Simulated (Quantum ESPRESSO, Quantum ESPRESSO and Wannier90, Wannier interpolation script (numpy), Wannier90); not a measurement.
**Strain and the Hall conductivities of Al**

Aim: follow the Hall conductivities of Al as the cell is strained.

Method: PBE, plane waves, spinors with spin–orbit coupling; Wannier interpolation, in Quantum ESPRESSO and Wannier90.

Most raw output is cut from this account.

## Step 1: The starting structure

The structure is cubic, space group Fm-3m (No. 225). The conventional cell has a = 4.050 Å, b = 4.050 Å, c = 4.050 Å, α = 90.00°, β = 90.00°, γ = 90.00°. Nearest to Al lie 12 Al at 2.86 Å.

Structure file:

```cif
data_structure
_symmetry_space_group_name_H-M 'P 1'
_symmetry_Int_Tables_number 1
_cell_length_a 2.8635
_cell_length_b 2.8635
_cell_length_c 2.8635
_cell_angle_alpha 60.000
_cell_angle_beta 60.000
_cell_angle_gamma 60.000
_cell_volume 16.60
loop_
_atom_site_label
_atom_site_type_symbol
_atom_site_fract_x
_atom_site_fract_y
_atom_site_fract_z
_atom_site_occupancy
Al1 Al 0.00000 0.00000 0.00000 1
```

The cell is taken from the Crystallography Open Database. 

## Step 2: The state with spin–orbit coupling, Quantum ESPRESSO

Without spin–orbit coupling the spin Hall conductivity of a non-magnetic crystal vanishes, so the run uses two-component states. It also sets the energy scale for the windows of the Wannier step.

File scf.in:

```
&control
  calculation = 'scf', prefix = 'w', outdir = './tmp', pseudo_dir = './pseudo'
/
&system
  ibrav = 0, nat = 1, ntyp = 1
  ecutwfc = 34
  occupations = 'smearing', smearing = 'fd', degauss = 0.003675
  nbnd = 11
  noncolin = .true., lspinorb = .true.
/
&electrons
  conv_thr = 1e-09, mixing_beta = 0.4, mixing_mode = 'plain', electron_maxstep = 100
/
CELL_PARAMETERS angstrom
 0.00000000 2.02480500 2.02480500
 2.02480500 0.00000000 2.02480500
 2.02480500 2.02480500 0.00000000
ATOMIC_SPECIES
 Al 1.0 Al.upf
ATOMIC_POSITIONS crystal
 Al 0.00000000 0.00000000 0.00000000
K_POINTS automatic
 9 9 9 0 0 0
```

Command:

```console
> OMP_NUM_THREADS=1 mpirun -n 4 pw.x -nk 4 -in scf.in > scf.out
```

Elapsed: 2.3 s, on 4 MPI ranks of Arm Neoverse V1, shared host; 8.4 s of CPU time.

Numbers from this step:

- Fermi energy: 7.839 eV

The run, held to time reversal, converged; its Fermi energy lies at 7.84 eV on this program's zero.

## Step 3: Non-self-consistent run

This interface needs every point of a uniform mesh, without symmetry, and many empty states for the outer window.

File nscf.in:

```
&control
  calculation = 'nscf', prefix = 'w', outdir = './tmp', pseudo_dir = './pseudo', verbosity = 'low'
/
&system
  ibrav = 0, nat = 1, ntyp = 1
  ecutwfc = 34
  occupations = 'smearing', smearing = 'fd', degauss = 0.003675
  nbnd = 14
  noncolin = .true., lspinorb = .true.
  nosym = .true., noinv = .true.
/
&electrons
  conv_thr = 1e-09, mixing_beta = 0.4, mixing_mode = 'plain', electron_maxstep = 100, diago_full_acc = .true.
/
CELL_PARAMETERS angstrom
 0.00000000 2.02480500 2.02480500
 2.02480500 0.00000000 2.02480500
 2.02480500 2.02480500 0.00000000
ATOMIC_SPECIES
 Al 1.0 Al.upf
ATOMIC_POSITIONS crystal
 Al 0.00000000 0.00000000 0.00000000
K_POINTS crystal
216
 0.0000000000 0.0000000000 0.0000000000 0.00462963
 0.0000000000 0.0000000000 0.1666666667 0.00462963
 0.0000000000 0.0000000000 0.3333333333 0.00462963
 ... (the rest of the uniform mesh)
```

Command:

```console
> OMP_NUM_THREADS=1 mpirun -n 4 pw.x -nk 4 -in nscf.in > nscf.out
```

The job ended after 17 s (4 MPI ranks; 67 s of CPU time).

## Step 4: Overlaps, projections and spin matrices

Overlaps between neighbouring points give spreads and the position operator; the spin matrices serve the spin current.

File pw2wan.in:

```
&inputpp
  outdir = './tmp', prefix = 'w', seedname = 'w'
  write_mmn = .true., write_amn = .true., write_spn = .true., spn_formatted = .true.
/
```

Command:

```console
> OMP_NUM_THREADS=1 mpirun -n 4 pw2wannier90.x -in pw2wan.in > pw2wannier90.out
```

Elapsed: 4.2 s, on 4 MPI ranks; 17 s of CPU time.

## Step 5: Wannier90

The subspace is chosen for smoothness across the zone with the frozen states kept; with no localisation steps the functions are the projections of the trial orbitals on that subspace.

File w.win:

```
num_wann = 8
num_bands = 14
dis_win_max = 21.88
dis_froz_max = 10.1
dis_num_iter = 40
dis_conv_tol = 1e-7
dis_mix_ratio = 0.8
num_iter = 0
conv_tol = 1e-6
conv_window = 4
num_print_cycles = 50
guiding_centres = true
spinors = true
spn_formatted = true
write_u_matrices = true
begin projections
f=0.000000,0.000000,0.000000:s;p
end projections
begin unit_cell_cart
ang
 0.00000000 2.02480500 2.02480500
 2.02480500 0.00000000 2.02480500
 2.02480500 2.02480500 0.00000000
end unit_cell_cart
begin atoms_frac
Al 0.00000000 0.00000000 0.00000000
end atoms_frac
mp_grid = 6 6 6
begin kpoints
 0.0000000000 0.0000000000 0.0000000000
 0.0000000000 0.0000000000 0.1666666667
 0.0000000000 0.0000000000 0.3333333333
 ... (the rest of the uniform mesh)
end kpoints
```

Command:

```console
> OMP_NUM_THREADS=1 mpirun -n 4 wannier90.x w > wannier90.out
```

This step gave:

```
gauge-invariant spread : 13.71 Å²
diagonal spread        : 2.639 Å²
off-diagonal spread    : 10.48 Å²
total spread           : 26.83 Å²
```

## Step 6: Interpolation on dense meshes

The spin Berry curvature peaks sharply where spin–orbit coupling splits states near the Fermi energy, so the sum is repeated on finer meshes, and a temperature smooths the occupation step.

A script takes Wannier90's subspace and gauge as they are, with no iterations of its own, and reads the exact spin matrices. Pairs of states closer than 0.02 eV are damped in the spin and orbital sums (the key broadening serves the optics alone). Meshes are rounded to multiples of the Wannier mesh, and the results are averaged over the point group, which imposes its zeros and equalities. 

File berry.in:

```
seed = w
model = wannier90
reduce_mesh = true
fermi_energy = 7.83903
temperature = 300
threads = 4
electrons = 3
meshes = 42 42 42  90 90 90  132 132 132
outer_window = -3.43 21.88
frozen_window = -3.43 10.1
broadening = 0.2
```

Command:

```console
> python berry.py berry.in
```

Elapsed: 7.5 s, on 4 threads; peak memory 0.1 GiB.

The model could not be held against a path, so its sums are not taken as properties.

Read from the output:

| Quantity | Value |
| --- | --- |
| least singular value of the projections | 5.59e-10 |

## Step 7: SCF on spinors, Quantum ESPRESSO

The cell is changed (volume strain -0.060, counted from the unstrained cell), and the chain is run anew.

The cell differs from the one that the last finished run ended in (a 2.864 → 2.805 Å, b 2.864 → 2.805 Å, c 2.864 → 2.805 Å).

Edit scf.in of step 2 so:

```diff
@@ -14,5 +14,5 @@
 CELL_PARAMETERS angstrom
- 0.00000000 2.02480500 2.02480500
- 2.02480500 0.00000000 2.02480500
- 2.02480500 2.02480500 0.00000000
+ 0.00000000 1.98347085 1.98347085
+ 1.98347085 0.00000000 1.98347085
+ 1.98347085 1.98347085 0.00000000
 ATOMIC_SPECIES
```

Command:

```console
> OMP_NUM_THREADS=1 mpirun -n 4 pw.x -nk 4 -in scf.in > scf.out
```

It took 1.4 s on 4 MPI ranks; 5.3 s of CPU time.

This step gave:

- Fermi energy: 8.493 eV

The run, held to time reversal, converged; its Fermi energy lies at 8.49 eV on this program's zero.

## Step 8: Wannier90

Wannier90 is run for this member, with no localisation steps.

Edit w.win of step 5 so:

```diff
@@ -2,4 +2,4 @@
 num_bands = 14
-dis_win_max = 21.88
-dis_froz_max = 10.1
+dis_win_max = 23.31
+dis_froz_max = 11.02
 dis_num_iter = 40
@@ -20,5 +20,5 @@
 ang
- 0.00000000 2.02480500 2.02480500
- 2.02480500 0.00000000 2.02480500
- 2.02480500 2.02480500 0.00000000
+ 0.00000000 1.98347085 1.98347085
+ 1.98347085 0.00000000 1.98347085
+ 1.98347085 1.98347085 0.00000000
 end unit_cell_cart
```

Command:

```console
> OMP_NUM_THREADS=1 mpirun -n 4 wannier90.x w > wannier90.out
```

Read from the output:

| Property | Result |
| --- | --- |
| gauge-invariant spread | 13.35 Å² |
| diagonal spread | 2.602 Å² |
| off-diagonal spread | 10.79 Å² |
| total spread | 26.74 Å² |

Interpolated by postw90 (geninterp) along a path through the zone, the model misses the run's bands near the Fermi energy by 258 meV r.m.s. (730 meV at most).

## Step 9: Berry-phase sums

The same sums are made on Wannier90's model.

File berry.in:

```
seed = w
model = wannier90
reduce_mesh = true
fermi_energy = 8.49285
temperature = 300
threads = 4
electrons = 3
meshes = 42 42 42  90 90 90  138 138 138
outer_window = -3.21 23.31
frozen_window = -3.21 11.02
broadening = 0.2
```

Command:

```console
> python berry.py berry.in
```

Elapsed: 7.6 s, on 4 threads; peak memory 0.1 GiB; 26 s of CPU time.

The model misses the run's bands near the Fermi energy by more than 50 meV r.m.s. or 400 meV, so its sums are not taken as properties.

Numbers from this step:

| Quantity | Value |
| --- | --- |
| least singular value of the projections | 1.77e-10 |
| miss along the path near the Fermi energy, r.m.s. | 0.2585 eV |
| miss along the path near the Fermi energy, largest | 0.7303 eV |

## Step 10: What came out

```yaml
comparison: none obtained
```

In words: Fewer than two runs gave values that stand (unstrained: the model could not be checked on a path, volume strain -0.060: the model missed its limits, volume strain -0.030: the model could not be checked on a path, volume strain +0.030: the model could not be checked on a path and volume strain +0.060: the model could not be checked on a path), so the series gives no comparison.

[Logs and program files are shortened in this print: banners, set-up blocks, solver, clock and traceback lines can be left out without a mark of their own.]

[Logs are printed without paths, hosts, clocks, repeated set-up lines and the standing remarks that a program may print on its own settings, such as how far it seeks lower states.]

[Hosts, paths, dates, database ids (printed as entryN), source tags and the programs' standing remarks are cut or masked in the printed files.]

[Where a cell is said to come from a database of computed structures, the database is the Materials Project.]

[Lattice constants of own cells that a recipe calls measured were typed without a cited source.]

[This study's Quantum ESPRESSO runs used version 7.5.]
